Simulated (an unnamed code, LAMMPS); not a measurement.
# Ga in place of Ge at several sites of amorphous Ge (61 atoms)

At which site of amorphous Ge (61 atoms) does Ga in place of Ge cost least, and what about the site decides it?

Program: the unnamed code. Level of theory: Kohn-Sham DFT, PBE, PAW (set soft_1), plane waves. Results are calculated unless marked as measured.

## 1. Set-up

The cell holds 61 atoms: 61 Ge. Cell: a = 11.207 Å, b = 11.207 Å, c = 11.207 Å, α = 90.0°, β = 90.0°, γ = 90.0°. 61 atoms (61 Ge) placed at random at 5.23 g/cm³, melted at 3500 K for 10 ps at fixed volume with the Tersoff potential (Tersoff, Phys. Rev. B 39, 5566 (1989)). Quenched from 3500 K to 300 K at 6 K/ps and fixed volume, annealed at 1300 K for 20 ps, held 5 ps.

What the set-up can't give: The quench rate of 6 K/ps is orders of magnitude faster than experiment, which tends to freeze in extra defects. The network of bonds at the start is that of the classical potential that made the cell, and needn't be the one that DFT or experiment would give. The Brillouin zone is sampled at Γ only, in a cell whose shortest periodic width is 11 Å.

## 2. Single point at the start

A single point comes first, to see the forces before anything moves.

input.yaml

```yaml
crystal:
  lattice:
    - [11.2075, 0.0, 0.0]
    - [0.0, 11.2075, 0.0]
    - [0.0, 0.0, 11.2075]
  atoms:
    - { symbol: Ge, position: [0.12116, 0.7004, 0.47746] }
    - { symbol: Ge, position: [0.70684, 0.19404, 0.66905] }
    - { symbol: Ge, position: [0.59991, 0.33291, 0.01405] }
    - { symbol: Ge, position: [0.88265, 0.11886, 0.2871] }
    - { symbol: Ge, position: [0.89599, 0.09075, 0.70069] }
    - { symbol: Ge, position: [0.70234, 0.39573, 0.58013] }
    - { symbol: Ge, position: [0.02298, 0.76257, 0.29725] }
    - { symbol: Ge, position: [0.67149, 0.0028, 0.95076] }
    - { symbol: Ge, position: [0.6626, 0.17055, 0.31684] }
    - { symbol: Ge, position: [0.68098, 0.83724, 0.30388] }
    - { symbol: Ge, position: [0.57503, 0.87699, 0.49575] }
    - { symbol: Ge, position: [0.00645, 0.25779, 0.4046] }
    - { symbol: Ge, position: [0.33258, 0.49406, 0.93963] }
    - { symbol: Ge, position: [0.24285, 0.02933, 0.53761] }
    - { symbol: Ge, position: [0.14214, 0.81004, 0.12396] }
    - { symbol: Ge, position: [0.63459, 0.67, 0.9862] }
    - { symbol: Ge, position: [0.41286, 0.59884, 0.25745] }
    - { symbol: Ge, position: [0.8439, 0.67437, 0.91258] }
    - { symbol: Ge, position: [0.62594, 0.38213, 0.3823] }
    - { symbol: Ge, position: [0.95104, 0.49044, 0.95492] }
    - { symbol: Ge, position: [0.16679, 0.32561, 0.7061] }
    - { symbol: Ge, position: [0.62028, 0.65395, 0.20178] }
    - { symbol: Ge, position: [0.26459, 0.61931, 0.10397] }
    - { symbol: Ge, position: [0.80928, 0.3541, 0.05829] }
    - { symbol: Ge, position: [0.61615, 0.75382, 0.67051] }
    - { symbol: Ge, position: [0.59007, 0.09641, 0.51105] }
    - { symbol: Ge, position: [0.92664, 0.16726, 0.07324] }
    - { symbol: Ge, position: [0.38648, 0.37783, 0.32649] }
    - { symbol: Ge, position: [0.9369, 0.5565, 0.29324] }
    - { symbol: Ge, position: [0.74587, 0.48336, 0.22979] }
    - { symbol: Ge, position: [0.06988, 0.50322, 0.7717] }
    - { symbol: Ge, position: [0.97174, 0.59615, 0.60047] }
    - { symbol: Ge, position: [0.57195, 0.54588, 0.68641] }
    - { symbol: Ge, position: [0.24523, 0.61712, 0.78018] }
    - { symbol: Ge, position: [0.07311, 0.16869, 0.5911] }
    - { symbol: Ge, position: [0.90692, 0.90723, 0.58433] }
    - { symbol: Ge, position: [0.33888, 0.68974, 0.43097] }
    - { symbol: Ge, position: [0.49108, 0.23787, 0.18652] }
    - { symbol: Ge, position: [0.36936, 0.55396, 0.60753] }
    - { symbol: Ge, position: [0.0014, 0.82904, 0.95245] }
    - { symbol: Ge, position: [0.5988, 0.18022, 0.86207] }
    - { symbol: Ge, position: [0.88074, 0.91386, 0.36988] }
    - { symbol: Ge, position: [0.41992, 0.01025, 0.22477] }
    - { symbol: Ge, position: [0.15355, 0.1895, 0.07227] }
    - { symbol: Ge, position: [0.11918, 0.86943, 0.60484] }
    - { symbol: Ge, position: [0.32374, 0.34902, 0.54992] }
    - { symbol: Ge, position: [0.17361, 0.31504, 0.25525] }
    - { symbol: Ge, position: [0.26638, 0.99447, 0.07683] }
    - { symbol: Ge, position: [0.26024, 0.29309, 0.90429] }
    - { symbol: Ge, position: [0.64402, 0.00159, 0.17103] }
    - { symbol: Ge, position: [0.88751, 0.01857, 0.91701] }
    - { symbol: Ge, position: [0.89926, 0.43751, 0.48377] }
    - { symbol: Ge, position: [0.38996, 0.13717, 0.81795] }
    - { symbol: Ge, position: [0.53978, 0.50245, 0.89471] }
    - { symbol: Ge, position: [0.09339, 0.49113, 0.14754] }
    - { symbol: Ge, position: [0.35178, 0.92738, 0.88662] }
    - { symbol: Ge, position: [0.8352, 0.73686, 0.69604] }
    - { symbol: Ge, position: [0.17423, 0.81743, 0.80934] }
    - { symbol: Ge, position: [0.39373, 0.1536, 0.60158] }
    - { symbol: Ge, position: [0.37278, 0.90836, 0.41602] }
    - { symbol: Ge, position: [0.54924, 0.83916, 0.87204] }
kpoints:
  mp_grid: { grid: [1, 1, 1] }
hamiltonian:
  xc: pbe
  pseudopotentials: { kind: paw, paw: { folder: soft_1 } }
scf:
  occupations: { method: fermi_dirac, width: 0.05 }
output:
  forces: true
```

The run is started by

```bash
$ dft run input.yaml --threads 4 --pin off --max-ram 8192MiB --backend cpu --events-out ev --progress --plain --runs-dir out
```

Numbers of over 12 decimals in the logs are rounded to 6 here.

Log:

```text
[...]
Pseudopotentials: kind: paw
Pseudopotential: Ge, paw, valence charge 14, recommended cutoff 420 eV (normal), soft_1/Ge.paw
[... 5 lines on functional and potentials left out ...]
Crystal: 61 atoms, lattice volume = 1407.752 Å³
Basis set: ecut = 420 eV, 27609 PW (Γ), exchange–correlation on 150×150×150 points (8 copies of the dense FFT grid, shifted against one another)
Bands: 488, of which v1, the nominal top of the filled ones, is band 427 counted from 1 (426 counted from 0)
Symmetry: 1 space group operations
Space group: P1 (ITA 1), of the structure as read, at distance tolerance 1.1e-4 Å
k-points: 1
[... 3 lines on functional and potentials left out ...]
Initial density: superposition of atomic densities (chi_scale 0.1, normalization cell)
Initial wavefunctions: pseudopotential atomic-orbital guess
[...]
SCF iter   1: F=—  HF=-261979.423815 eV  |F-HF|=—  |Δ(HF+E_count)|=         —  Δρ=3.35e-2  dr2=1.55e1  ethr=3.10e-3  ⟨swp⟩=6.0  Hψ=1760  notcnv=0
preconditioner: auto → LDOS  [metal: Δε(μ)=0.093 eV  Ē_g=21.428 eV  σ=0.050 eV  W_gap=0.44  n_scr=388 (ndim 8)  ℏωp=28.9 eV  f_vac=0.045  D(μ)=16.72/eV (n_scr^D=80)  β→1.0]
[...]
SCF iter  12: F=—  HF=-261977.426848 eV  |F-HF|=—  |Δ(HF+E_count)|=   2.63e-8  Δρ=1.93e-6  dr2=1.38e-7  ethr=6.71e-11  ⟨swp⟩=2.0  Hψ=593  notcnv=0  defer=42
SCF iter  13: F=-261977.426847 eV  HF=-261977.426848 eV  |F-HF|=8.06e-9  |Δ(HF+E_count)|=   8.00e-9  Δρ=6.62e-7  dr2=1.51e-8  ethr=1.17e-11  ⟨swp⟩=4.0  Hψ=1351  notcnv=0
SCF 1 converged in 13 iterations: F = -261977.426847 eV  dr2 = 1.51e-8
[...]
SCF converged after 13 iterations
Free energy (F): -261977.426847 eV
Harris-Foulkes:  -261977.426848 eV  (|F-HF|=8.06e-9)
Internal energy: -261977.295415 eV  (E = F + TS)
E sigma→0 (E₀):  -261977.361131 eV
Entropy (-TS):   -0.131432 eV (-2.155 meV/atom)
Fermi energy:    8.172961 eV
--- Per-component energies (eV) ---
[...]
Σ components = -261977.426847   (vs F -261977.426847, Δ=0.00e0)
--- Forces (eV/Å), atoms counted from 1 ---
  atom   1  Ge     0.85994773    -0.48166228    -0.47103782
  atom   2  Ge     0.04370432     0.35669095     0.38328835
  atom   3  Ge    -0.13328749    -0.25167356    -0.65095555
  atom   4  Ge    -0.67543299     0.25647097     0.02451927
[...]
atom  61  Ge     0.52465645    -0.33451259    -0.25292469
  max |Σ_I F_I| component: 1.15e-5 eV/Å
```

Elapsed: 15 s, on 4 threads of AMD EPYC 9R14 (Zen 4), shared host; peak memory 2.1 GiB.

The r.m.s. force at the start is 0.44 eV/Å.

## 3. Relaxation

With the cell held, the atoms are moved downhill towards a nearby minimum.

input.yaml

```yaml
crystal:
  lattice:
    - [11.2075, 0.0, 0.0]
    - [0.0, 11.2075, 0.0]
    - [0.0, 0.0, 11.2075]
  atoms:
    [... the 61 atom lines of step 2 ...]
kpoints:
  mp_grid: { grid: [1, 1, 1] }
hamiltonian:
  xc: pbe
  pseudopotentials: { kind: paw, paw: { folder: soft_1 } }
scf:
  occupations: { method: fermi_dirac, width: 0.05 }
output:
  forces: true
relax:
  f_tol: 0.05
  max_steps: 120
```

Log:

```text
[...]
Crystal: 61 atoms, lattice volume = 1407.752 Å³
Basis set: ecut = 420 eV, 27609 PW (Γ), exchange–correlation on 150×150×150 points (8 copies of the dense FFT grid, shifted against one another)
Bands: 513, of which v1, the nominal top of the filled ones, is band 427 counted from 1 (426 counted from 0)
Symmetry: 1 space group operations
[...]
k-points: 1
[...]
SCF iter   1: F=—  HF=-261979.422595 eV  |F-HF|=—  |Δ(HF+E_count)|=         —  Δρ=3.35e-2  dr2=1.55e1  ethr=3.10e-3  ⟨swp⟩=6.0  Hψ=1842  notcnv=0
[...]
SCF iter   7: F=—  HF=-261977.426838 eV  |F-HF|=—  |Δ(HF+E_count)|=   1.17e-4  Δρ=6.98e-5  dr2=2.04e-4  ethr=1.13e-7  ⟨swp⟩=2.0  Hψ=874  notcnv=0  defer=67
SCF iter   8: F=-261977.426812 eV  HF=-261977.426850 eV  |F-HF|=3.80e-5  |Δ(HF+E_count)|=   1.20e-5  Δρ=3.28e-5  dr2=5.38e-5  ethr=7.32e-9  ⟨swp⟩=2.0  Hψ=1817  notcnv=0
SCF 1 converged in 8 iterations: F = -261977.426812 eV  dr2 = 5.38e-5
[...]
relax step   1: F+E_penalty+E_count = -261977.42681191 eV  Δ(F+E_penalty+E_count) = +0.000e0 eV  max|allowed force component| = 1.481e0 eV/Å  Δτ_max = 0.0000 Å  (8 SCF iters, dr2 threshold 6.25e-5 eV, accepted)
[...]
relax step   2: F+E_penalty+E_count = -261979.26630672 eV  Δ(F+E_penalty+E_count) = -1.839e0 eV  max|allowed force component| = 3.723e-1 eV/Å  Δτ_max = 0.1946 Å  (6 SCF iters, dr2 threshold 1.00e-4 eV, accepted)
[...]
relax step   3: F+E_penalty+E_count = -261979.61246709 eV  Δ(F+E_penalty+E_count) = -3.462e-1 eV  max|allowed force component| = 1.366e-1 eV/Å  Δτ_max = 0.2000 Å  (8 SCF iters, dr2 threshold 8.66e-6 eV, accepted)
relax step   4: F+E_penalty+E_count = -261979.70758665 eV  Δ(F+E_penalty+E_count) = -9.512e-2 eV  max|allowed force component| = 1.618e-1 eV/Å  Δτ_max = 0.2000 Å  (10 SCF iters, accepted)
relax step   5: F+E_penalty+E_count = -261979.75956732 eV  Δ(F+E_penalty+E_count) = -5.198e-2 eV  max|allowed force component| = 1.441e-1 eV/Å  Δτ_max = 0.1184 Å  (7 SCF iters, dr2 threshold 3.52e-6 eV, accepted)
relax step   6: F+E_penalty+E_count = -261979.80532434 eV  Δ(F+E_penalty+E_count) = -4.576e-2 eV  max|allowed force component| = 2.661e-1 eV/Å  Δτ_max = 0.0735 Å  (6 SCF iters, dr2 threshold 1.65e-5 eV, accepted)
relax step   7: F+E_penalty+E_count = -261979.87438069 eV  Δ(F+E_penalty+E_count) = -6.906e-2 eV  max|allowed force component| = 5.398e-1 eV/Å  Δτ_max = 0.1945 Å  (7 SCF iters, dr2 threshold 5.62e-5 eV, accepted)
relax step   8: F+E_penalty+E_count = -261979.93631564 eV  Δ(F+E_penalty+E_count) = -6.193e-2 eV  max|allowed force component| = 3.340e-1 eV/Å  Δτ_max = 0.1259 Å  (6 SCF iters, dr2 threshold 1.00e-4 eV, accepted)
relax step   9: F+E_penalty+E_count = -261980.01641189 eV  Δ(F+E_penalty+E_count) = -8.010e-2 eV  max|allowed force component| = 1.357e-1 eV/Å  Δτ_max = 0.1657 Å  (7 SCF iters, dr2 threshold 4.27e-5 eV, accepted)
relax step  10: F+E_penalty+E_count = -261980.06117573 eV  Δ(F+E_penalty+E_count) = -4.476e-2 eV  max|allowed force component| = 8.811e-2 eV/Å  Δτ_max = 0.1557 Å  (8 SCF iters, dr2 threshold 3.04e-6 eV, accepted)
relax step  11: F+E_penalty+E_count = -261980.11492629 eV  Δ(F+E_penalty+E_count) = -5.375e-2 eV  max|allowed force component| = 1.234e-1 eV/Å  Δτ_max = 0.1957 Å  (9 SCF iters, accepted)
relax step  12: F+E_penalty+E_count = -261980.14510689 eV  Δ(F+E_penalty+E_count) = -3.018e-2 eV  max|allowed force component| = 2.019e-1 eV/Å  Δτ_max = 0.1951 Å  (6 SCF iters, dr2 threshold 6.42e-6 eV, accepted)
relax step  13: F+E_penalty+E_count = -261980.15868030 eV  Δ(F+E_penalty+E_count) = -1.357e-2 eV  max|allowed force component| = 5.251e-2 eV/Å  Δτ_max = 0.0574 Å  (6 SCF iters, dr2 threshold 4.08e-5 eV, accepted)
[...]
relax step  14: F+E_penalty+E_count = -261980.16323790 eV  Δ(F+E_penalty+E_count) = -4.558e-3 eV  max|allowed force component| = 4.594e-2 eV/Å  Δτ_max = 0.0384 Å  (8 SCF iters, accepted)
SCF converged after 8 iterations
Free energy (F): -261980.163238 eV
[...]
Internal energy: -261980.118110 eV  (E = F + TS)
E sigma→0 (E₀):  -261980.140674 eV
Entropy (-TS):   -0.045128 eV (-0.740 meV/atom)
Fermi energy:    8.010261 eV
[...]
Σ components = -261980.163238   (vs F -261980.163238, Δ=0.00e0)
--- Forces (eV/Å), atoms counted from 1 ---
  atom   1  Ge    -0.00672330     0.00447484     0.01194125
  atom   2  Ge    -0.01777238    -0.00338593    -0.00392665
  atom   3  Ge    -0.00100901    -0.01378384    -0.00925703
  atom   4  Ge    -0.01787761    -0.01143173     0.00703502
[...]
atom  61  Ge    -0.00035722    -0.02085848    -0.00753457
  max |Σ_I F_I| component: 9.22e-6 eV/Å
--- Relaxed structure (14 steps of the walk, 14 accepted, 0 SCFs on fresh bases) ---
  F+E_penalty+E_count = -261980.16323790 eV   max|allowed force component| = 4.594e-2 eV/Å
  atoms:
    - { symbol: Ge, position: [0.124316, 0.686597, 0.468097] }
    - { symbol: Ge, position: [0.725531, 0.199029, 0.696428] }
    - { symbol: Ge, position: [0.602587, 0.313455, 0.033104] }
    - { symbol: Ge, position: [0.827700, 0.098280, 0.267328] }
[...]
- { symbol: Ge, position: [0.543570, 0.832631, 0.877512] }
```

Run time: 2 min. Hardware: 4 threads; peak memory 2.1 GiB.

The relaxation converged after 14 steps, 2.74 eV below its start, with a largest force component of 0.046 eV/Å.

## 4. Single point at the relaxed geometry

The electronic structure is read at the final geometry, in a run of its own.

input.yaml

```yaml
crystal:
  lattice:
    - [11.2075, 0.0, 0.0]
    - [0.0, 11.2075, 0.0]
    - [0.0, 0.0, 11.2075]
  atoms:
    - { symbol: Ge, position: [0.12432, 0.6866, 0.4681] }
    - { symbol: Ge, position: [0.72553, 0.19903, 0.69643] }
    - { symbol: Ge, position: [0.60259, 0.31346, 0.0331] }
    - { symbol: Ge, position: [0.8277, 0.09828, 0.26733] }
    - { symbol: Ge, position: [0.92063, 0.10272, 0.70244] }
    - { symbol: Ge, position: [0.71897, 0.40131, 0.62048] }
    [... 49 atom lines left out ...]
    - { symbol: Ge, position: [0.346, 0.93701, 0.87587] }
    - { symbol: Ge, position: [0.83341, 0.73699, 0.70783] }
    - { symbol: Ge, position: [0.18208, 0.80885, 0.79917] }
    - { symbol: Ge, position: [0.4119, 0.15978, 0.59972] }
    - { symbol: Ge, position: [0.37267, 0.91506, 0.39132] }
    - { symbol: Ge, position: [0.54357, 0.83263, 0.87751] }
kpoints:
  mp_grid: { grid: [1, 1, 1] }
hamiltonian:
  xc: pbe
  pseudopotentials: { kind: paw, paw: { folder: soft_1 } }
scf:
  occupations: { method: fermi_dirac, width: 0.05 }
output:
  forces: true
  stress: true
  populations: true
  dos:
    method: { smearing: { sigma: 0.15 } }
    de: 0.1
    projected: { site_lists: { Ge: [Ge] } }
  eigenvalues: true
  write_density: true
  write_potential: true
  volumetric_format: npy
```

Log:

```text
[...]
Crystal: 61 atoms, lattice volume = 1407.752 Å³
Basis set: ecut = 420 eV, 27609 PW (Γ), exchange–correlation on 150×150×150 points (8 copies of the dense FFT grid, shifted against one another)
Bands: 513, of which v1, the nominal top of the filled ones, is band 427 counted from 1 (426 counted from 0)
Symmetry: 1 space group operations
[...]
k-points: 1
[...]
SCF iter   1: F=—  HF=-261981.893449 eV  |F-HF|=—  |Δ(HF+E_count)|=         —  Δρ=3.24e-2  dr2=1.42e1  ethr=3.10e-3  ⟨swp⟩=6.0  Hψ=1843  notcnv=0
[...]
SCF iter  11: F=-261980.163238 eV  HF=-261980.163238 eV  |F-HF|=5.18e-9  |Δ(HF+E_count)|=   1.73e-7  Δρ=1.46e-6  dr2=5.45e-8  ethr=1.17e-11  ⟨swp⟩=13.0  Hψ=3622  notcnv=0
SCF 1 converged in 11 iterations: F = -261980.163238 eV  dr2 = 5.45e-8
[...]
SCF converged after 11 iterations
Free energy (F): -261980.163238 eV
[...]
Internal energy: -261980.118109 eV  (E = F + TS)
E sigma→0 (E₀):  -261980.140673 eV
Entropy (-TS):   -0.045130 eV (-0.740 meV/atom)
Fermi energy:    8.010242 eV
[...]
--- Forces (eV/Å), atoms counted from 1 ---
  atom   1  Ge    -0.00707540     0.00418352     0.01184729
  atom   2  Ge    -0.01715749    -0.00352677    -0.00413642
  atom   3  Ge    -0.00106685    -0.01434119    -0.00943039
  atom   4  Ge    -0.01792033    -0.01149619     0.00705829
  atom   5  Ge    -0.00833000     0.00349878    -0.00484698
  atom   6  Ge     0.02645847     0.01150066     0.02827473
  atom   7  Ge     0.02359559     0.00265012     0.03110682
  atom   8  Ge    -0.00861999     0.00986005    -0.00893364
  atom   9  Ge    -0.01567147     0.01209449     0.00019719
  atom  10  Ge     0.00493011    -0.00285338     0.01047949
  atom  11  Ge     0.00342482     0.00752434     0.00338109
  atom  12  Ge    -0.00217361    -0.00302204    -0.00083218
  atom  13  Ge    -0.00145478     0.00585279     0.02492392
  atom  14  Ge    -0.00335727     0.00344720    -0.00400713
[...]
atom  60  Ge     0.00068067     0.00081364     0.00862644
  atom  61  Ge    -0.00038099    -0.02056148    -0.00718945
  max |Σ_I F_I| component: 1.42e-5 eV/Å
--- Stress (GPa, compression-positive) ---
        3.149672       0.603897       1.646209
        0.603897       4.144858       0.651076
        1.646209       0.651076       2.774057
  P = ⅓ Tr σ = 3.3562 GPa (33.562 kbar)
--- Band table (eV) ---
[...]
--- Löwdin populations: 61 sites ---
  site symbol       q [e]
     0     Ge     14.0201
     1     Ge     13.9563
     2     Ge     13.9677
[...]
60     Ge     13.9753
  spilling = 0.002149 (of n_electrons = 854.000000)
```

It took 20 s on 4 threads; peak memory 2.2 GiB; 75 s of CPU time.

Read from the output:

| Property | Result |
| --- | --- |
| free energy | -261980.1632 eV |
| free energy per atom | -4294.7568 eV/atom |
| SCF cycles | 11 |
| pressure | 3.356 GPa |
| r.m.s. force component | 0.01141 eV/Å |
| longest force | 0.05642 eV/Å |
| Fermi energy | 8.01 eV |
| spacing of highest filled and lowest empty level | 0.2975 eV |
| levels partly filled by over 2 per cent | 2 |
| spilling of the projection | 0.002149 |

(Continued in part 2 of 2.)

[Logs are printed without paths, hosts, clocks, repeated set-up lines and the standing remarks that a program may print on its own settings, such as how far it seeks lower states.]

[Hosts, paths, dates, database ids (printed as entryN), source tags and the programs' standing remarks are cut or masked in the printed files.]
